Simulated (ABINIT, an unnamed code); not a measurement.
# Mg2Ge (Fm-3m): G0W0 on several meshes in ABINIT, part 2 of 2

How does the mesh move the gap of Mg2Ge (Fm-3m)?

ABINIT 10.8.3; PBE and many-body steps on it, plane waves. Known limits of the many-body steps: not at the basis limit; mesh may overstate the screening; no spin-orbit coupling; coarse k mesh.

So far. Step 4 (4×4×4): The gap on the mesh goes from 0.13 eV to 0.48 eV, a correction of +0.35 eV. Step 5 (Empty states on the mesh, 6×6×6 mesh, 208 bands): On this mesh the gap is 0.135 eV.

The database entry behind the starting cell differs from later determinations by our own check (0.1 to 0.3 % short, probably kX units), so it need not match the best structure at ambient conditions.

### 7. 6×6×6

This step: G0W0 on PBE, plane waves, norm-conserving pseudopotentials.

run.abi reads:

```
acell 3*1.0 Angstrom
rprim 
  0.000000000000 3.189000000000 3.189000000000
  3.189000000000 0.000000000000 3.189000000000
  3.189000000000 3.189000000000 -0.000000000000
ntypat 2
znucl 12 32
natom 3
typat 1 1 2
xred 
  0.250000000000 0.250000000000 0.250000000000
  0.750000000000 0.750000000000 0.750000000000
  0.000000000000 0.000000000000 0.000000000000
pp_dirpath "pseudos"
pseudos "Mg.upf, Ge.upf"
ecut 56
ngkpt 6 6 6
nshiftk 1
shiftk 0 0 0
kptopt 1
chksymbreak 0
istwfk *1
occopt 1
irdwfk 1
optdriver 4
nband 190
gwcalctyp 0
ecutsigx 56
symsigma 1
nkptgw 2
kptgw 
  0.0000000000 0.0000000000 0.0000000000
  0.5000000000 0.5000000000 0.0000000000
bdgw 
  19 25
  20 23
ecuteps 6.5
irdscr 1
ppmodel 1
indata_prefix "in"
outdata_prefix "out"
tmpdata_prefix "tmp"
```

Run with:

```bash
OMP_NUM_THREADS=1 mpirun -n 8 abinit run.abi > log
```

Numbers of over 12 decimals in the logs are rounded to 6 here.

Output:

```text
.Version 10.8.3 of ABINIT. v10.8.2 released Aug 2026.

 Symmetries : space group Fm -3 m (#225); Bravais cF (face-center cubic)
[... echo of the input left out ...]
== DATASET  1 ==================================================================
-   mpi_nproc: 8, omp_nthreads: 1 (-1 if OMP is not activated)

--- !DatasetInfo
iteration_state: {dtset: 1, }
dimensions: {natom: 3, nkpt: 16, mband: 190, nsppol: 1, nspinor: 1, nspden: 1, mpw: 8801, }
cutoff_energies: {ecut:  56.0, pawecutdg:  -1.0, }
electrons: {nelect:   4.20000000E+01, charge:   0.00000000E+00, occopt:   1.00000000E+00, tsmear:   1.00000000E-02, }

 SIGMA: Calculation of the GW corrections

 Based on a program developped by R.W. Godby, V. Olevano, G. Onida, and L. Reining.
 Incorporated in ABINIT by V. Olevano, G.-M. Rignanese, and M. Torrent.
.Using double precision arithmetic ; gwpc =  8

[... cell and pseudopotentials left out ...]
--------------------------------------------------------------------------------

 ==== K-mesh for the wavefunctions ====
 Number of points in the irreducible wedge :    16
[... list of points left out ...]
 Together with 48 symmetry operations and time-reversal symmetry
 yields   216 points in the full Brillouin Zone.

 ==== Q-mesh for screening function ====
 Number of points in the irreducible wedge :    16
[... list of points left out ...]
 Together with 48 symmetry operations and time-reversal symmetry
 yields   216 points in the full Brillouin Zone.

 vcoul_init : cutoff-mode = AUXILIARY_FUNCTION
 q-points for optical limit:   1
     1)      0.000010    0.000020    0.000030
 setmesh: FFT mesh size selected  =    60x   60x   60
          total number of points  =       216000

 Number of electrons calculated from density =   42.0000; Expected =   42.0000
[...]
number of omega for Sigma on real axis              0
 max omega for Sigma on real axis  [eV]           0.00
 zcut for avoiding poles [eV]                     0.10

 EPSILON^-1 parameters (SCR file):
 dimension of the eps^-1 matrix on file            331
 dimension of the eps^-1 matrix used               331
 number of plane-waves for wavefunctions          8801
 number of bands                                   190
 number of q-points in IBZ                          16
 number of frequencies                               2
 number of real frequencies                          1
 number of imag frequencies                          1

 matrix elements of self-energy operator (all in [eV])

 Perturbative Calculation

--- !SelfEnergy_ee
iteration_state: {dtset: 1, }
kpoint     : [   0.000,    0.000,    0.000, ]
spin       : 1
KS_gap     :    1.045
QP_gap     :    1.582
Delta_QP_KS:    0.536
data: !SigmaeeData |
     Band     E0 <VxcDFT>   SigX SigC(E0)      Z dSigC/dE  Sig(E)    E-E0       E
       19   4.964 -11.358 -12.386   0.352   0.773  -0.293 -11.881  -0.523   4.441
       20   4.964 -11.358 -12.386   0.352   0.773  -0.293 -11.881  -0.523   4.441
       21   4.964 -11.358 -12.386   0.352   0.773  -0.293 -11.881  -0.523   4.441
[...]
--- !SelfEnergy_ee
iteration_state: {dtset: 1, }
kpoint     : [   0.500,    0.500,    0.000, ]
spin       : 1
KS_gap     :    2.156
QP_gap     :    2.569
Delta_QP_KS:    0.413
data: !SigmaeeData |
     Band     E0 <VxcDFT>   SigX SigC(E0)      Z dSigC/dE  Sig(E)    E-E0       E
[...]
22   5.099  -8.172  -5.013  -3.393   0.786  -0.272  -8.356  -0.185   4.914
       23   5.507  -9.760  -6.402  -3.494   0.780  -0.282  -9.866  -0.107   5.400

== END DATASET(S) ==============================================================
================================================================================

 -outvars: echo values of variables after computation  --------
           etotal      0.0000000000E+00
            nband         190
             nkpt          16
          spgroup         225
 [... the other variables as echoed above ...]

 Calculation completed.
```

This step gave:

| Quantity | Value |
| --- | --- |
| G0W0 gap on the points computed | 0.4730 eV |
| starting gap on the mesh | 0.1350 eV |
| k of the valence top | 0, 0, 0 |
| k of the conduction bottom | 0.5, 0.5, 0 |
| Z at the valence top | 0.773 |
| Z at the conduction bottom | 0.786 |
| least direct G0W0 gap on the computed points | 1.582 eV |

Against G0W0 in ABINIT (4×4×4 mesh, 190 bands, screening to 176.9 eV, Godby-Needs plasmon pole), the gap moves by −0.011 eV.

### 8. The runs together

```csv
run,mesh,bands,screening cutoff (eV),DFT gap (eV),gap on the mesh (eV),direct (eV),ε∞ used
4×4×4,4×4×4,190,176.9,0.135,0.484,1.609,37.39
6×6×6,6×6×6,190,176.9,0.135,0.473,1.582,22.86
```

### 9. Results

| Quantity | Value |
| --- | --- |
| 4×4×4 | 0.484 eV |
| 6×6×6 | 0.473 eV |
| known limits | not at the basis limit; mesh may overstate the screening; no spin-orbit coupling; coarse k mesh |

In words: 6×6×6: −0.011 eV against 4×4×4. Bands and cutoff are finite, so the gap is not at the basis limit. The miss can reach some tenths of an eV and take either sign; the mesh is an error of its own. In the G0W0 runs levels were corrected at 2 k points alone, so a gap called «on the mesh» is the least over those, and an edge elsewhere would be missed. The 4×4×4 mesh is coarse for this cell, which bears on the long-range parts of exchange and screening. For the PBE start: The RPA ε∞ on this mesh reaches over 25; with a narrow direct gap a coarse mesh can overstate it, and the correction is then too small. The many-body steps are scalar-relativistic: spin-orbit coupling is not in them.

[Paths, hosts, dates, memory and timing lines, banners, echoed tables and standing remarks are left out of the program output.]

[Logs are printed without paths, hosts, clocks, repeated set-up lines and the standing remarks that a program may print on its own settings, such as how far it seeks lower states.]

[Runs of the session that timed out or met a known fault of the program may be left out.]

[Hosts, paths, dates, database ids (printed as entryN), source tags and the programs' standing remarks are cut or masked in the printed files.]

[G0W0 gaps are taken among the corrected bands and points alone; a level outside them can change the order at an edge.]

[Where the unnamed code stands beside ABINIT at settings called matched, ABINIT's density can come from a denser mesh and the files from another edition; pairs whose starting gaps differed by over 0.03 eV were left out, so agreement reads better than it is.]
